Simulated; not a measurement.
# Cs2S (Pnma): Ni_Cs, q = 0, part 2 of 2

Wanted: the geometry of Ni_Cs at charge 0 in Cs2S (Pnma), and the states that it brings. We take a cell of 96 host atoms with 1 Cs taken out and 1 Ni put in.

Plane-wave PAW DFT, LDA+U (3 eV); relaxation and single points of a defect supercell.

So far: The starting structure; Relaxing the atoms, LDA+U (3 eV).

### 2. Relaxing the atoms, LDA+U (3 eV) (continued)

Level of this step: plane-wave PAW DFT, LDA+U; relaxation of all atoms of a defect supercell.

Relaxation path:

```
step  energy less that of the first step (eV)  largest force component (eV/Å)
   1                                   0.0000                          0.4988
   2                                  -0.5898                          0.7510
   3                                  -0.9560                          1.0273
   4                                  -1.3766                          1.2107
   5                                  -1.8467                          1.1868
   6                                  -2.3038                          0.8385
   7                                  -2.6615                          0.4869
   8                                  -2.8746                          0.3562
   9                                  -3.0273                          0.4065
  10                                  -3.1693                          0.3902
  11                                  -3.2928                          0.1363
  12                                  -3.3698                          0.0601
  13                                  -3.3661                          0.0745
  14                                  -3.3778                          0.0608
  15                                  -3.3787                          0.0054
  16                                  -3.3787                          0.0055
```

Relaxation step 13 was tried and not accepted.

The atoms that moved most (Å, from the sites as typed, ahead of the random displacement, the mean shift of all atoms taken out):

```
atom      dx      dy      dz  length
 Ni4  -0.313   1.064  -1.325   1.728
 S67  -0.545   0.136   0.421   0.702
 Cs2  -0.033   0.212  -0.414   0.466
 S17   0.354  -0.179  -0.185   0.438
 S69   0.303  -0.134   0.283   0.435
Cs61  -0.333   0.084   0.250   0.425
Cs10   0.334   0.099  -0.198   0.401
Cs64  -0.386  -0.011   0.061   0.391
```

The largest force component ends at 0.0055 eV/Å, within the tolerance of 0.01 eV/Å. The energy fell by 3.38 eV, counted from the randomly displaced start.

Neighbours of Ni4 at the end:

```
atom  distance (Å)
 S67         2.126
 S17         2.132
 Cs2         3.161
Cs16         3.214
Cs14         3.289
 Cs9         4.077
Cs49         4.362
 S18         4.481
Cs61         4.482
 Cs3         4.503
```

### 3. Single point on the relaxed structure

This run also reports how far each state near the gap is spread, and the spin density at the nuclei.

Contents of q0_M1.point/input.yaml:

```yaml
crystal:
  checkpoint: "../q0_M1.relax_smeared.run"
  host: checkpoint
basis:
  ecutwfc: 420
  xc_grid: 2
hamiltonian:
  xc: lda
  hubbard: { sites: [{ species: Ni, l: d, u_eff: 3.0 }] }
kpoints:
  mp_grid: { grid: [1, 1, 1] }
magnetization:
  spin_polarized: true
  initial_magnetization: 1
  spin_locking: { lock_magnetization: hard }
scf:
  occupations: { method: fermi_dirac, width: 0.01 }
  max_iter: 100
output:
  forces: true
  eigenvalues: true
  charged_corrections:
    epsilon: [4.33, 4.3, 4.49]
    static_epsilon: [10.42, 9.76, 9.45]
    defect_position: [0.452226, 0.625, 0.337587]
  eigenstates: { localisation: true }
  populations: true
  efg: {}
  band_densities: [{ bands: [v1, v1] }, { bands: [c1, c1] }]
  write_density: true
  write_potential: true
  volumetric_format: npy
checkpoint:
  write: "../q0_M1.point.run"
  compress: false
  write_wavefunctions: false
  write_every: 100000
```

Command:

```sh
$ dft run input.yaml --threads 4 --pin off --max-ram 15073MiB --backend cpu --events-out ev --progress --plain --runs-dir out
```

Numbers of over 12 decimals in the logs are rounded to 6 here.

The log of the run:

```text
[...]
crystal.checkpoint: the structure is that of <dir>, a `relax` run, at its step 16: its result, under lda at a charge of 0 e; 96 atoms read, 1 with a starting moment; no density is read with it (checkpoint.read); crystal.structure_sha256 for this input is
[...]
Cs: output.efg is read without spin–orbit coupling, which moves field gradients at and beside such atoms by some per cent and up to a factor of two; PAW files take it under magnetization.noncollinear and magnetization.spin_orbit
[...]
Crystal: 96 atoms, lattice volume = 3456.919 Å³
Basis set: ecut = 420 eV, 67587 PW (Γ), exchange–correlation on 240×180×288 points (8 copies of the dense FFT grid, shifted against one another)
Bands: 485, of which v1, the nominal top of the filled ones, is band 389 counted from 1 (388 counted from 0)
Symmetry: 1 space group operations
[...]
k-points: 1
[...]
Starting moments: Σ|m| = 1 μB on 1 of 96 sites
[...]
SCF iter   1: F=—  HF=-380536.497932 eV  |F-HF|=—  |Δ(HF+E_count)|=         —  Δρ=7.23e-2 (↑7.23e-2 ↓5.89e-2)  dr2=1.01e3  dr2_m=1.45e0  M=1.000 μB ∫|m|=1.286 μB  β_m=0.30  ethr=3.10e-3  ⟨swp⟩=10.5  Hψ=4807  notcnv=0  defer=67
[...]
SCF iter  22: F=-380509.440697 eV  HF=-380509.440697 eV  |F-HF|=6.30e-8  |Δ(HF+E_count)|=   3.97e-7  Δρ=1.08e-6 (↑8.81e-7 ↓1.08e-6)  dr2=9.18e-8  dr2_m=4.73e-9  M=1.000 μB ∫|m|=1.181 μB  ethr=1.29e-11  ⟨swp⟩=7.5  Hψ=6814  notcnv=0
SCF 1 converged in 22 iterations: F = -380509.440697 eV  dr2 = 9.18e-8
[...]
SCF converged after 22 iterations
[...]
Magnetization: 1.0000 μB (389.0000 up, 388.0000 down)
Absolute magnetization: 1.1761 μB (∫|ρ↑−ρ↓|, with the PAW one-centre terms)
[...]
Per-site moments (μB) at R_I (Å): [(-9.763206675283696e-6, 1.390395), (0.000296535, 1.303885), (6.55629381311677e-6, 1.397197), [... 93 left out ...]
Free energy (F): -380509.440697 eV
[...]
Internal energy: -380509.440697 eV  (E = F + TS)
E sigma→0 (E₀):  -380509.440697 eV
Fermi energy:    6.559272 (↑ 6.800709, ↓ 6.559272) eV
[...]
--- Forces (eV/Å), atoms counted from 1 ---
  atom   1  Cs    -0.00084630     0.00102029     0.00001752
  atom   2  Cs     0.00193924    -0.00390774    -0.00131352
  [... 1 atom left out ...]
  atom   4  Ni    -0.00094260     0.00010937     0.00002324
  [... 4 atoms left out ...]
  atom   9  Cs     0.00062751    -0.00110363    -0.00219411
  atom  10  Cs     0.00145739     0.00054461    -0.00106949
  [... 3 atoms left out ...]
  atom  14  Cs    -0.00016410    -0.00113151    -0.00174804
  [... 1 atom left out ...]
  atom  16  Cs    -0.00067019    -0.00226549    -0.00194292
  atom  17  S      0.00187462    -0.00032310     0.00132438
  atom  18  S     -0.00028119     0.00097483     0.00115011
  [... 3 atoms left out ...]
  atom  22  S     -0.00062647     0.00018661     0.00313239
  [... 38 atoms left out ...]
  atom  61  Cs    -0.00021418    -0.00096787    -0.00065242
  [... 5 atoms left out ...]
  atom  67  S     -0.00451418     0.00538583     0.00271039
  [... 29 atoms left out ...]
  max |Σ_I F_I| component: 2.00e-5 eV/Å
--- PAW observables at the nuclei: V_zz in 10²¹ V/m², potentials from the cell's mean, atoms counted from 1 ---
  [... 6 lines on atoms farther from the defect left out ...]
  atom   4  Ni V_zz =   -18.372946   η = 0.7949   by run symmetry: allowed
            electrostatic potential = -3567.537494 V   contact ρ = 129696.786496 e/Å³   contact ρ_s (e/Å³): all electrons -1.034869, valence +1.276426
  [... 8 lines on atoms farther from the defect left out ...]
  atom   9  Cs V_zz =    -8.038961   η = 0.3818   by run symmetry: allowed
[...]
atom  10  Cs V_zz =    -6.367476   η = 0.7336   by run symmetry: allowed
[...]
atom  14  Cs V_zz =    -8.878336   η = 0.9905   by run symmetry: allowed
[...]
atom  16  Cs V_zz =    -8.417059   η = 0.8301   by run symmetry: allowed
[...]
atom  17  S  V_zz =    -3.863851   η = 0.8096   by run symmetry: allowed
[...]
atom  18  S  V_zz =    -0.667672   η = 0.5098   by run symmetry: allowed
[...]
atom  22  S  V_zz =    -1.125628   η = 0.5260   by run symmetry: allowed
[...]
atom  61  Cs V_zz =    +9.212556   η = 0.3386   by run symmetry: allowed
[...]
atom  67  S  V_zz =    -3.781050   η = 0.9610   by run symmetry: allowed
[...]
--- Band table (eV) ---
[...]
Occupation matrices written to <dir>
--- Löwdin populations: 96 sites ---
  site symbol       q [e]    m [muB]
     0     Cs      8.2249     0.0000
     1     Cs      8.2192    -0.0010
  [... 1 atom left out ...]
     3     Ni     17.6676     0.8282
  [... 4 atoms left out ...]
     8     Cs      8.2288    -0.0003
     9     Cs      8.2216    -0.0003
  [... 3 atoms left out ...]
    13     Cs      8.2320    -0.0022
  [... 1 atom left out ...]
    15     Cs      8.2310    -0.0021
    16      S      7.0421     0.0814
    17      S      7.2487    -0.0002
  [... 3 atoms left out ...]
    21      S      7.2514    -0.0002
  [... 38 atoms left out ...]
    60     Cs      8.2229     0.0013
  [... 5 atoms left out ...]
    66      S      7.0360     0.0904
  [... 29 atoms left out ...]
  spilling = 0.012676 (of n_electrons = 777.000000)
--- Band densities, each state counted as filled ---
  window                                       electrons  max residual (eV)  cut levels
  bands: [v1, v1]                    1.000000 + 1.000000             3.6e-4           0
  bands: [c1, c1]                    1.000000 + 1.000000             9.6e-5           0
```

Elapsed: 6.2 min, on 4 threads of Arm Neoverse V1, shared host; peak memory 7.9 GiB; 24 min of CPU time.

States next to the filling edge at the first k-point, on the run's own zero (eigenstates.tsv). The participation number counts the atoms that a state is spread over, of 96; bands count from 0.

```
spin  band  energy (eV)  occupation  participation  largest share on  share
down   382        5.553        1.00           22.4               S22   0.13
down   383        5.559        1.00           13.3               S18   0.21
down   384        5.633        1.00           24.0               S18   0.11
down   385        5.670        1.00           32.1               S18   0.07
down   386        5.676        1.00           20.6               S18   0.14
down   387        5.885        1.00            4.0               Ni4   0.40
down   388        7.234        0.00            1.7               Ni4   0.75
down   389        7.921        0.00           84.6               Ni4   0.03
down   390        8.078        0.00           83.5              Cs54   0.02
down   391        8.536        0.00           45.7               Ni4   0.09
down   392        8.564        0.00           65.0              Cs50   0.04
  up   383        5.550        1.00           17.2               S22   0.18
  up   384        5.557        1.00           18.2               S18   0.15
  up   385        5.623        1.00           23.8               S18   0.11
  up   386        5.657        1.00           20.3               Ni4   0.12
  up   387        5.668        1.00           32.5               S18   0.08
  up   388        5.686        1.00           19.5               S18   0.14
  up   389        7.914        0.00           83.7               Ni4   0.03
  up   390        8.077        0.00           83.6              Cs54   0.02
  up   391        8.524        0.00           39.5               Ni4   0.11
  up   392        8.563        0.00           64.7              Cs50   0.04
  up   393        8.615        0.00           61.4               Ni4   0.05
```

Under LDA+U (3 eV) at the zone centre alone, the highest filled state is spin down, spread over 4 of 96 atoms, and the lowest empty one, 1.35 eV above it, is spin down, spread over 2 of 96 atoms.

Valence electrons by atom (Löwdin), nearest atoms first, with the excess over far atoms of the same element, which can also hold differences between inequivalent host sites (the log counts sites from 0):

```
atom  distance from the centre (Å)  electrons  excess
 Ni4                          1.73     17.668       -
 S67                          2.77      7.036  -0.216
 S17                          3.17      7.042  -0.209
Cs61                          3.52      8.223   0.003
Cs10                          3.61      8.222   0.001
 Cs9                          3.63      8.229   0.009
Cs14                          3.76      8.232   0.012
 S18                          3.76      7.249  -0.003
```

The largest moments in the atoms' spheres: Ni4 0.81, S67 0.03, S17 0.03, Cs61 0.00, Cs16 0.00, Cs14 0.00 μB.

Isotropic hyperfine couplings from the contact spin densities (Fermi contact term with core polarisation, no dipolar part), the largest:

```
atom  isotope  distance from the centre (Å)  contact spin density (e/Å³)  A (MHz)
 Ni4     61Ni                          1.73                        -1.03     61.4
Cs61    133Cs                          3.52                        0.183     16.0
 Cs2    133Cs                          4.88                       -0.175    -15.3
Cs16    133Cs                          3.94                       -0.161    -14.1
Cs14    133Cs                          3.76                       -0.142    -12.4
Cs15    133Cs                          6.48                       0.0549      4.8
 Cs9    133Cs                          3.63                       0.0529      4.6
 Cs7    133Cs                          4.26                       0.0242      2.1
Cs59    133Cs                          5.99                       0.0167      1.5
 Cs3    133Cs                          5.35                      -0.0116     -1.0
```

Spin density in the ac plane at fractional y = 0.625, through the centre, with atoms of Cs and S within 0.45 Å of it.

Values in units of 1e-2 e/Å³, 13 rows by 16 columns, each cell a mean:
```
 0.0  0.0  0.0  0.0  0.0  0.0  0.0  0.0  0.0  0.0  0.0  0.0  0.0  0.0  0.0  0.0
 0.0  0.0  0.0  0.0  0.0  0.0  0.0  0.0  0.0  0.0  0.0  0.0  0.0  0.0  0.0  0.0
 0.0  0.0  0.0  0.0  0.0  0.0  0.0  0.0  0.0  0.0  0.0  0.0  0.0  0.0  0.0  0.0
 0.0  0.0  0.0  0.0  0.0  0.0  0.0  0.0  0.0  0.0  0.0  0.0  0.0  0.0  0.0  0.0
 0.0  0.0  0.0  0.0  0.0  0.0  0.0  0.0  0.0  0.0  0.0  0.0  0.0  0.0  0.0  0.0
 0.0  0.0  0.0  0.0  0.0  0.0  0.0  0.0  0.0  0.0  0.0  0.0  0.0  0.0  0.0  0.0
 0.0  0.0  0.0  0.0  0.0  0.0  0.0  0.0  0.0  0.0  0.0  0.0  0.0  0.0  0.0  0.0
 0.0  0.0  0.0  0.0  0.0  0.0  0.0  0.0  0.0  0.0  0.0  0.0  0.0  0.0  0.0  0.0
 0.0  0.0  0.0  0.0  0.0  0.0 -0.1  0.1  0.0  0.0  0.0  0.0  0.0  0.0  0.0  0.0
 0.0  0.0  0.0  0.0  0.0 -0.1  0.1  1.2  0.2  0.3  0.0  0.0  0.0  0.0  0.0  0.0
 0.0  0.0  0.0  0.0  0.0  0.0 -0.1  0.1  0.4  0.1  0.0  0.0  0.0  0.0  0.0  0.0
 0.0  0.0  0.0  0.0  0.0  0.0  0.0  0.0  0.0  0.0  0.0  0.0  0.0  0.0  0.0  0.0
 0.0  0.0  0.0  0.0  0.0  0.0  0.0  0.0  0.0  0.0  0.0  0.0  0.0  0.0  0.0  0.0
```
Columns run along a (16.5 Å), rows up along c (20.2 Å). Atoms in or near the plane, at fractional coordinates: Cs at (0.22, 0.41), Cs at (0.00, 0.04), Cs at (0.28, 0.21), S at (0.06, 0.19), S at (0.31, 0.05), Cs at (0.45, 0.84), Cs at (0.20, 0.91), Cs at (0.01, 0.54), Cs at (0.27, 0.71), S at (0.06, 0.69), S at (0.32, 0.55), Cs at (0.95, 0.34), Cs at (0.70, 0.42), Cs at (0.52, 0.05) and more.

Valence density in the ac plane at fractional y = 0.625, through the centre, with atoms of Cs and S within 0.45 Å of it. It is the smooth field of the valence electrons, not physical close to the nuclei.

Values in units of 1e-1 e/Å³, 13 rows by 16 columns, each cell a mean:
```
1.9 0.5 3.8 5.9 2.5 0.7 0.3 0.6 1.1 0.6 4.7 6.0 2.1 0.4 0.3 1.4
2.2 0.4 5.1 6.6 3.0 0.4 4.6 6.1 2.3 0.5 5.3 6.3 2.2 0.3 4.0 6.0
3.0 0.4 0.3 0.7 1.0 0.6 4.8 6.3 2.7 0.5 0.3 0.9 1.3 0.5 5.0 6.5
5.4 6.0 1.6 6.3 7.6 4.0 0.3 1.1 6.1 6.4 1.6 7.3 7.9 3.1 0.3 0.9
4.6 5.1 1.1 2.2 4.7 1.7 0.3 0.7 4.3 4.4 0.8 2.3 4.1 1.4 0.3 0.7
6.2 2.2 0.2 0.8 6.4 7.3 1.9 4.2 6.4 3.6 0.2 1.0 7.1 7.5 1.7 5.0
6.2 2.0 0.6 1.7 3.2 3.9 0.9 3.4 6.1 2.9 1.1 2.1 2.9 3.0 0.8 4.9
0.6 0.4 5.7 8.3 4.9 0.2 0.1 0.1 0.1 0.5 7.4 8.2 3.4 0.2 0.9 1.9
3.9 0.2 1.4 3.5 1.1 0.2 0.3 0.3 0.2 0.2 1.6 2.7 0.6 0.5 6.9 8.0
2.2 2.1 0.6 2.7 5.4 2.0 1.4 3.1 5.3 2.1 1.1 5.5 4.7 0.6 1.4 3.1
7.4 8.1 1.9 5.0 7.4 3.8 0.5 3.5 7.1 3.4 1.7 6.6 6.3 0.8 0.1 0.9
3.4 1.7 0.4 0.6 3.3 3.6 0.7 2.2 4.2 1.1 0.2 1.1 4.8 3.9 0.7 1.8
8.3 2.6 0.2 1.0 6.7 7.3 1.8 6.6 7.8 3.8 0.3 1.4 6.4 5.9 1.5 7.9
```
Columns run along a (16.5 Å), rows up along c (20.2 Å). Atoms in or near the plane, at fractional coordinates: Cs at (0.22, 0.41), Cs at (0.00, 0.04), Cs at (0.28, 0.21), S at (0.06, 0.19), S at (0.31, 0.05), Cs at (0.45, 0.84), Cs at (0.20, 0.91), Cs at (0.01, 0.54), Cs at (0.27, 0.71), S at (0.06, 0.69), S at (0.32, 0.55), Cs at (0.95, 0.34), Cs at (0.70, 0.42), Cs at (0.52, 0.05) and more.

Electrostatic potential energy in the ac plane at fractional y = 0.625, through the centre, with atoms of Cs and S within 0.45 Å of it. With pseudopotentials it is smooth inside the atoms' cores, unlike the true potential.

Values in eV, 13 rows by 16 columns, each cell a mean:
```
  4   8  -2  -8   4   9   9   7   6   7  -4  -9   4   9   8   5
  3   8  -5 -13   1   8  -4 -10   2   7  -6 -11   3   8  -2  -9
  1   9   8   7   6   8  -5 -11   3   9   8   6   6   7  -5 -12
 -3  -6   8  -8 -16  -2   8  10  -6  -7   8 -11 -17   1   8   9
  1  -2  10   3  -2   6  10  10   1   1  10   4   0   8  10  10
-10   4   9  10  -5 -12   9  -2 -12  -1   9  10  -9 -12   9  -5
-10   4   7   6   5   3   9   0  -9   1   6   5   5   6   9  -4
  8   8  -7 -18  -5   9   9   9   9   8 -12 -18  -1   8   6   3
 -2   8   5  -1   6  10  10  10  10   9   4   1   8   8 -10 -18
  7   8   9   2  -6   4   8   5  -2   7   6  -7  -4   7   5   1
 -9 -15   9  -4 -14  -1  10   4 -12   4   5 -12 -10   7   9  10
  2   8  10  10   4   3  10   4  -2   6   9   9   0   3  10   5
-18   2   9  10  -7 -11   8 -10 -17  -1   9   9  -8  -4   8 -14
```
Columns run along a (16.5 Å; values clipped at the 3rd and 97th percentile), rows up along c (20.2 Å). Atoms in or near the plane, at fractional coordinates: Cs at (0.22, 0.41), Cs at (0.00, 0.04), Cs at (0.28, 0.21), S at (0.06, 0.19), S at (0.31, 0.05), Cs at (0.45, 0.84), Cs at (0.20, 0.91), Cs at (0.01, 0.54), Cs at (0.27, 0.71), S at (0.06, 0.69), S at (0.32, 0.55), Cs at (0.95, 0.34), Cs at (0.70, 0.42), Cs at (0.52, 0.05) and more.

From the caveats of place-levels on the LDA+U (3 eV) run of this state at the zone centre alone, each cut to its opening words:

- charge 0 (1 μB): its only k-point is the zone centre, where a defect's energies can be off by tenths of an eV or more
- charge 0 (1 μB): flagged: stability check not made

### 4. Results

| Property | Result |
| --- | --- |
| charge | 0 |
| total moment | 1.00 μB, locked in the input |
| energy gained in the first finished relaxation of this state as set up | 3.38 eV, from the randomly displaced start |
| largest displacement from the ideal sites | 1.73 Å |
| neighbours of Ni4 | S 2.13, S 2.13, Cs 3.16, Cs 3.21, Cs 3.29, Cs 4.08 Å |
| move of Ni4 off its site | 1.73 Å |
| highest filled state at the first k-point | spin down, spread over 4 of 96 atoms |
| lowest empty state at the first k-point | 1.35 eV above it, spin down, spread over 2 of 96 atoms |
| largest moment in an atom's sphere | 0.81 μB on Ni4 |
| largest contact hyperfine coupling | 61 MHz (61Ni, Ni4) |

What this shows: At charge 0 the cell relaxes by 3.38 eV from its start (a figure that depends in part on that start) in its first finished relaxation; after the last one (LDA+U (3 eV)) atoms stand up to 1.73 Å from the ideal sites; at the first k-point the highest filled state is spread over 4 of 96 atoms and the lowest empty one lies 1.35 eV above it. place-levels (LDA+U) holds charge 0 at 1 μB. The energy fell by 3.379 eV from the randomly displaced start; against the sites as typed, Ni4 ends farthest off, by 1.73 Å, once the mean shift is taken out. Ni4 ends 1.73 Å from where it was put, so the defect's name tells the start alone. Keep in mind: sampling at the zone centre alone can move energies of charged and open-shell states by tenths of an eV or more in cells of this size; the impurity's levels and spin depend on the U chosen (Ni d 3.0 eV); spin–orbit coupling, which can matter with heavy atoms, is left out.

[Logs are printed without paths, hosts, clocks, repeated set-up lines and the standing remarks that a program may print on its own settings, such as how far it seeks lower states.]

[Hosts, paths, dates, database ids (printed as entryN), source tags and the programs' standing remarks are cut or masked in the printed files.]

[A defect's name tells the site on which it was built; relaxed atoms can leave that site.]

[For some hosts the program warned that the k-mesh of the response run may be too coarse for force constants and the static dielectric constant; such warnings are not shown here.]
